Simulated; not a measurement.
# hypothetical GdCuB2: parallel and opposed starts

A self-consistent run ends on one state, which hangs on the start. Several orders of hypothetical GdCuB2 are therefore started and their energies compared.

Calculated with an electronic-structure code; PBE with U = 6 eV on Gd f; plane-wave spin-polarised DFT, collinear, default PAW files, relaxation of atoms and cell.

This is a report of a sequence of runs, with most program output left out.

In doubt: couplings from runs with rigid moments are approximate, which bears on exchange couplings and what follows from them.

## (1) The structure

It takes space group Amm2 (No. 38, orthorhombic). Conventional cell: a = 3.720 Å, b = 4.583 Å, c = 6.025 Å, α = 90.00°, β = 90.00°, γ = 90.00°. Gd has 8 B at 2.66 to 2.74 Å nearest. Cu has 4 B at 1.96 to 1.99 Å nearest. B has 1 B at 1.41 Å and 2 Cu at 1.96 to 1.99 Å and 4 Gd at 2.66 to 2.74 Å nearest. invented: GdFeC2 (Amm2) with B for C, Cu for Fe. Farther neighbours are not listed.

Coordinates:

```cif
data_structure
_symmetry_space_group_name_H-M 'Amm2'
_symmetry_Int_Tables_number 38
_cell_length_a 3.7202
_cell_length_b 4.5826
_cell_length_c 6.0250
_cell_angle_alpha 90.000
_cell_angle_beta 90.000
_cell_angle_gamma 90.000
_cell_volume 102.72
loop_
_atom_site_label
_atom_site_type_symbol
_atom_site_symmetry_multiplicity
_atom_site_Wyckoff_symbol
_atom_site_fract_x
_atom_site_fract_y
_atom_site_fract_z
_atom_site_occupancy
Gd1 Gd 2 a 0.00000 0.50000 0.49370 1
Cu1 Cu 2 b 0.50000 0.50000 0.89068 1
B1 B 4 e 0.50000 0.34590 0.20031 1
```

## (2) A first, coarse relaxation

Cell and atoms are relaxed together, until forces and stress fall under their thresholds.

The input, input.yaml:

```yaml
crystal:
  lattice:
    - [3.720186, 0.0, 0.0]
    - [0.0, 2.291309, 3.012505]
    - [0.0, -2.291309, 3.012505]
  atoms:
    - { symbol: Gd, position: [0.0, 0.9937042, 0.9937042], spin: 7.0 }
    - { symbol: Cu, position: [0.5, 0.39068256, 0.39068256] }
    - { symbol: B, position: [0.5, 0.546202, 0.85440875] }
    - { symbol: B, position: [0.5, 0.85440875, 0.546202] }
magnetization:
  spin_polarized: true
kpoints:
  mp_grid: { grid: [8, 8, 8] }
hamiltonian:
  xc: pbe
  hubbard: { sites: [{ species: Gd, l: f, u_eff: 6.0 }] }
scf:
  occupations: { method: fermi_dirac, width: 0.1 }
  lower_state_search: "off"
relax:
  adjacent_minimum: "off"
  f_tol: 0.05
  max_steps: 40
  cell: { stress_tol: 0.5 }
```

On the command line:

```sh
$ dft run input.yaml --threads 2 --pin off --max-ram 5120MiB --backend cpu --events-out ev --progress --plain --runs-dir out
```

Run time: 3.3 min. Hardware: 2 threads of Arm Neoverse V2, shared host; peak memory 0.81 GiB.

Step by step:

```
step  energy less that of the first step (eV)  largest force component (eV/Å)  pressure (GPa)  volume (Å³)
   1                                   0.0000                          4.7484           23.14        51.36
   2                                  -0.5859                          1.8695            4.67        57.07
   3                                  -0.7182                          0.1828            1.77        56.87
   4                                  -0.7264                          0.1129            0.04        57.80
   5                                  -0.7268                          0.0716           -0.03        57.83
   6                                  -0.7270                          0.0080            0.01        57.82
  7*                                  -0.7384                          0.0080            0.30        57.82
   8                                  -0.7386                          0.0049            0.00        57.96
  9*                                  -0.7387                          0.0049            0.00        57.96
```

Relaxation steps marked * repeat the geometry before them on a plane-wave basis chosen anew for their cell, so energy and pressure can jump there.

Forces are held to the 4 operations that the run works with; a distortion that breaks them can't arise in this run.

```
conventional cell, symmetrised  before  after   change
                         a (Å)   3.720  3.786   +1.8 %
                         b (Å)   4.583  5.003   +9.2 %
                         c (Å)   6.025  6.121   +1.6 %
              volume (Å³/atom)   12.84  14.49  +12.9 %
```

The atoms that moved most (Å, as changes of fractional coordinates times the final cell):

```
atom     dx      dy      dz  length
  B4  0.000   0.020   0.020   0.028
  B3  0.000  -0.020   0.020   0.028
 Cu2  0.000   0.000  -0.024   0.024
 Gd1  0.000   0.000  -0.016   0.016
```

The relaxed structure:

```xyz
4
Lattice="3.7857 0.0000 0.0000 0.0000 2.5013 3.0606 0.0000 -2.5013 3.0606" Properties=species:S:1:pos:R:3 pbc="T T T"
Gd    0.0000    0.0000    6.0666
Cu    1.8929    0.0000    2.3673
B     1.8929   -0.7907    4.3069
B     1.8929    0.7907    4.3069
```

The relaxation ends with a largest force component of 0.0049 eV/Å and a pressure of 0.00 GPa.

## (3) Relaxing the structure

This relaxation starts from the cell in which the run before ended, with a plane-wave basis chosen for that cell.

input.yaml, the sections that differ from step 2:

```yaml
crystal:
  lattice:
    - [3.78574065, 0.0, 0.0]
    - [0.0, 2.50132911, 3.06062876]
    - [0.0, -2.50132911, 3.06062876]
  atoms:
    - { symbol: Gd, position: [0.0, 0.99106928, 0.99106928], spin: 7.0 }
    - { symbol: Cu, position: [0.5, 0.38673459, 0.38673459] }
    - { symbol: B, position: [0.5, 0.54553384, 0.86165979] }
    - { symbol: B, position: [0.5, 0.86165979, 0.54553384] }
kpoints:
  mp_grid: { grid: [12, 12, 12] }
relax:
  adjacent_minimum: "off"
  f_tol: 0.01
  max_steps: 60
  cell: {}
# magnetization, hamiltonian, scf: as in step 2
```

It took 4.8 min on 2 threads; peak memory 1.5 GiB.

Step by step:

```
step  energy less that of the first step (eV)  largest force component (eV/Å)  pressure (GPa)  volume (Å³)
   1                                   0.0000                          0.0044            0.01        57.96
   2                                   0.0000                          0.0085           -0.03        57.99
   3                                   0.0000                          0.0033            0.01        57.96
  4*                                   0.0000                          0.0033            0.01        57.96
```

Relaxation steps marked * repeat the geometry before them on a plane-wave basis chosen anew for their cell, so energy and pressure can jump there.

Forces are held to the 4 operations that the run works with; a distortion that breaks them can't arise in this run.

```
conventional cell, symmetrised  before  after  change
                         a (Å)   3.786  3.786  -0.0 %
                         b (Å)   5.003  4.999  -0.1 %
                         c (Å)   6.121  6.126  +0.1 %
              volume (Å³/atom)   14.49  14.49  -0.0 %
```

Final coordinates:

```xyz
4
Lattice="3.7855 0.0000 0.0000 0.0000 2.4993 3.0632 0.0000 -2.4993 3.0632" Properties=species:S:1:pos:R:3 pbc="T T T"
Gd    0.0000    0.0000    6.0715
Cu    1.8928    0.0000    2.3701
B     1.8928   -0.7907    4.3101
B     1.8928    0.7907    4.3101
```

## (4) Order 1, typed as ferro +

The first start has every moment pointing the same way.

input.yaml, the sections that differ from step 3:

```yaml
crystal:
  lattice:
    - [3.78552551, 0.0, 0.0]
    - [0.0, 2.49929814, 3.0631848]
    - [0.0, -2.49929814, 3.0631848]
  atoms:
    - { symbol: Gd, position: [0.0, 0.99104749, 0.99104749], spin: 7.0 }
    - { symbol: Cu, position: [0.5, 0.38686876, 0.38686876] }
    - { symbol: B, position: [0.5, 0.54536152, 0.86171972] }
    - { symbol: B, position: [0.5, 0.86171972, 0.54536152] }
checkpoint:
  write: ground.run
  compress: false
  write_wavefunctions: false
  write_every: 100000
# magnetization, kpoints, hamiltonian, scf: as in step 3
# relax: removed
```

Wall time 1.8 min (2 threads); peak memory 1.3 GiB.

Site moment by atom:

```
atom  site moment (μB)
 Gd1              7.01
 Cu2             -0.01
  B3             -0.02
  B4             -0.02
```

The run ends ferromagnetic, with moments up to 7.01 μB.

## (5) Order 2, typed as antiferro q=(0,0,1/2) +−

Wavevectors q are in fractions of the reciprocal vectors of the first cell as typed.

Opposed moments come next; the k mesh has the same density, so that energies compare.

The cell is doubled to 8 atoms to hold this order.

input.yaml, the sections that differ from step 4:

```yaml
crystal:
  lattice:
    - [3.78552551, 0.0, 0.0]
    - [0.0, 2.49929814, 3.0631848]
    - [0.0, -4.99859628, 6.1263696]
  atoms:
    - { symbol: Gd, position: [0.0, 0.99104749, 0.495523745], spin: 7.0 }
    - { symbol: Gd, position: [0.0, 0.99104749, 0.995523745], spin: -7.0 }
    - { symbol: Cu, position: [0.5, 0.38686876, 0.19343438] }
    - { symbol: Cu, position: [0.5, 0.38686876, 0.69343438] }
    - { symbol: B, position: [0.5, 0.54536152, 0.43085986] }
    - { symbol: B, position: [0.5, 0.54536152, 0.93085986] }
    - { symbol: B, position: [0.5, 0.86171972, 0.27268076] }
    - { symbol: B, position: [0.5, 0.86171972, 0.77268076] }
kpoints:
  mp_grid: { grid: [12, 12, 6] }
# magnetization, hamiltonian, scf, checkpoint: as in step 4
```

Wall time 3.3 min (2 threads); peak memory 2.6 GiB; 6.5 min of CPU time.

Site moment by atom:

```
atom  site moment (μB)
 Gd1              7.01
 Gd2             -7.01
 Cu3             -0.01
 Cu4              0.01
  B5              0.00
  B6              0.00
  B7              0.00
  B8              0.00
```

The run ends antiferromagnetic, with moments up to 7.01 μB, 0.470 meV an atom above the first run in free energy.

## (6) Start 3: antiferro q=(1/2,0,1/2) +−

The density is converged from the given moments; the state reached depends on that start.

The cell is doubled to 8 atoms to hold this order.

This run holds the same structure in another cell (a 3.786 → 7.571 Å, c 7.907 → 5.474 Å, α 78.4 → 81.7°, β 90.0 → 46.2°).

input.yaml, the sections that differ from step 5:

```yaml
crystal:
  lattice:
    - [7.57105102, 0.0, 0.0]
    - [0.0, 2.49929814, 3.0631848]
    - [3.78552551, -2.49929814, 3.0631848]
  atoms:
    - { symbol: Gd, position: [0.504476255, 0.99104749, 0.99104749], spin: 7.0 }
    - { symbol: Gd, position: [0.004476255, 0.99104749, 0.99104749], spin: -7.0 }
    - { symbol: Cu, position: [0.05656562, 0.38686876, 0.38686876] }
    - { symbol: Cu, position: [0.55656562, 0.38686876, 0.38686876] }
    - { symbol: B, position: [0.81914014, 0.54536152, 0.86171972] }
    - { symbol: B, position: [0.31914014, 0.54536152, 0.86171972] }
    - { symbol: B, position: [0.97731924, 0.86171972, 0.54536152] }
    - { symbol: B, position: [0.47731924, 0.86171972, 0.54536152] }
kpoints:
  mp_grid: { grid: [6, 12, 12] }
# magnetization, hamiltonian, scf, checkpoint: as in step 5
```

It took 3.5 min on 2 threads; peak memory 2.6 GiB.

Site moment by atom:

```
atom  site moment (μB)
 Gd1              7.01
 Gd2             -7.01
 Cu3              0.00
 Cu4              0.00
  B5              0.00
  B6              0.00
  B7              0.00
  B8              0.00
```

The run ends antiferromagnetic, with moments up to 7.01 μB, 1.26 meV an atom above the first run in free energy.

## (7) Run 4 (antiferro q=(1/2,0,0) +−)

This order needs a doubled cell of 8 atoms.

This run holds the same structure in another cell (c 5.474 → 3.953 Å, α 81.7 → 78.4°, β 46.2 → 90.0°).

input.yaml, the sections that differ from step 6:

```yaml
crystal:
  lattice:
    - [7.57105102, 0.0, 0.0]
    - [0.0, 2.49929814, 3.0631848]
    - [0.0, -2.49929814, 3.0631848]
  atoms:
    - { symbol: Gd, position: [0.0, 0.99104749, 0.99104749], spin: 7.0 }
    - { symbol: Gd, position: [0.5, 0.99104749, 0.99104749], spin: -7.0 }
    - { symbol: Cu, position: [0.25, 0.38686876, 0.38686876] }
    - { symbol: Cu, position: [0.75, 0.38686876, 0.38686876] }
    - { symbol: B, position: [0.25, 0.54536152, 0.86171972] }
    - { symbol: B, position: [0.75, 0.54536152, 0.86171972] }
    - { symbol: B, position: [0.25, 0.86171972, 0.54536152] }
    - { symbol: B, position: [0.75, 0.86171972, 0.54536152] }
# magnetization, kpoints, hamiltonian, scf, checkpoint: as in step 6
```

Elapsed: 2.4 min, on 2 threads; peak memory 1.8 GiB.

The run ends antiferromagnetic, with moments up to 7.00 μB, 1.93 meV an atom above the first run in free energy.

## (8) The states side by side

Lowest of the starts tried; no proof of the ground state. Ranking, by row:

```
               typed order        final state  order kept  energy over the lowest (meV an atom)  energy (meV a magnetic atom)  largest moment (μB)  net moment (μB a cell)  atoms
                   ferro +      ferromagnetic         yes                                     0                             0                7.011                   7.145      4
  antiferro q=(0,0,1/2) +-  antiferromagnetic         yes                                  0.47                         1.881                7.012                       0      8
antiferro q=(1/2,0,1/2) +-  antiferromagnetic         yes                                 1.264                         5.056                7.007                       0      8
  antiferro q=(1/2,0,0) +-  antiferromagnetic         yes                                 1.934                         7.735                7.002                       0      8
```

## (9) Do the couplings give these energies?

Couplings from a run on the lowest state (rigid moments), for some of the shells:

```
 pair  distance (Å)  mean J (meV)  range within the shell (meV)
Gd–Gd          3.79         0.812                             0
Gd–Gd          3.95         0.482                             0
Gd–Gd          5.00        -0.161                             0
Gd–Gd          5.47         0.134                             0
Gd–Gd          6.13        -0.274                             0
Gd–Gd          6.27       0.00692                             0
Gd–Gd          7.20        0.0739                             0
Gd–Gd          7.57       -0.0229                             0
```

With E = −Σ J e·e over ordered pairs, summed pair by pair out to 11.72 Å, the orders cost (meV a magnetic atom):

```
               typed order  self-consistent  from the couplings
                   ferro +              0.0                 0.0
  antiferro q=(0,0,1/2) +-              1.9                 1.4
antiferro q=(1/2,0,1/2) +-              5.1                 3.8
  antiferro q=(1/2,0,0) +-              7.7                 5.4
```

## (10) Outcome

* lowest state found: ferromagnetic (typed ferro +)
* largest site moment in that state: 7.01 μB
* net moment a cell in that state: 7.15 μB
* next state: antiferromagnetic, 1.88 meV a magnetic atom higher

What this shows: Of the runs that finished, the ferromagnetic state from the start «ferro +» lies lowest, with moments up to 7.01 μB, 1.9 meV a magnetic atom below the next, an antiferromagnetic state. The two lowest states lie so close that the mesh, the functional or spin–orbit coupling could swap them. The moments on Gd change by no more than 1 % between the orders, so they keep their size. A coupling run on the lowest state with moments reads a negative rotation (-0.18 meV a cell at q = (0.00, 0.00, 0.17) of its cell, a point of a coarse mesh), so another order, collinear or not, may lie lower; for orders in the ranking the self-consistent energies outweigh this reading. The couplings rank the orders as the self-consistent runs do; the largest miss is 2.35 meV, on an order at 7.74 meV. These are free energies at a smearing of 0.1 eV. Over both relaxations the volume changed by +12.9 %. The shortest Gd–Gd distance went from 3.72 to 3.79 Å.

To bear in mind: Only free energies at a smearing of 0.1 eV are compared; with states at the Fermi level the differences shift at zero width. Only the starts of this study were tried; further patterns, canted and longer-period orders are not in the ranking. The program's own search for lower states was off in the run that this rests on. The 4f shell is half filled, so it carries no orbital moment to first order.

[Logs and program files are shortened in this print: banners, set-up blocks, solver, clock and traceback lines can be left out without a mark of their own.]

[Logs are printed without paths, hosts, clocks, repeated set-up lines and the standing remarks that a program may print on its own settings, such as how far it seeks lower states.]

[Hosts, paths, dates, database ids (printed as entryN), source tags and the programs' standing remarks are cut or masked in the printed files.]

[Where a cell is said to come from a database of computed structures, the database is the Materials Project.]
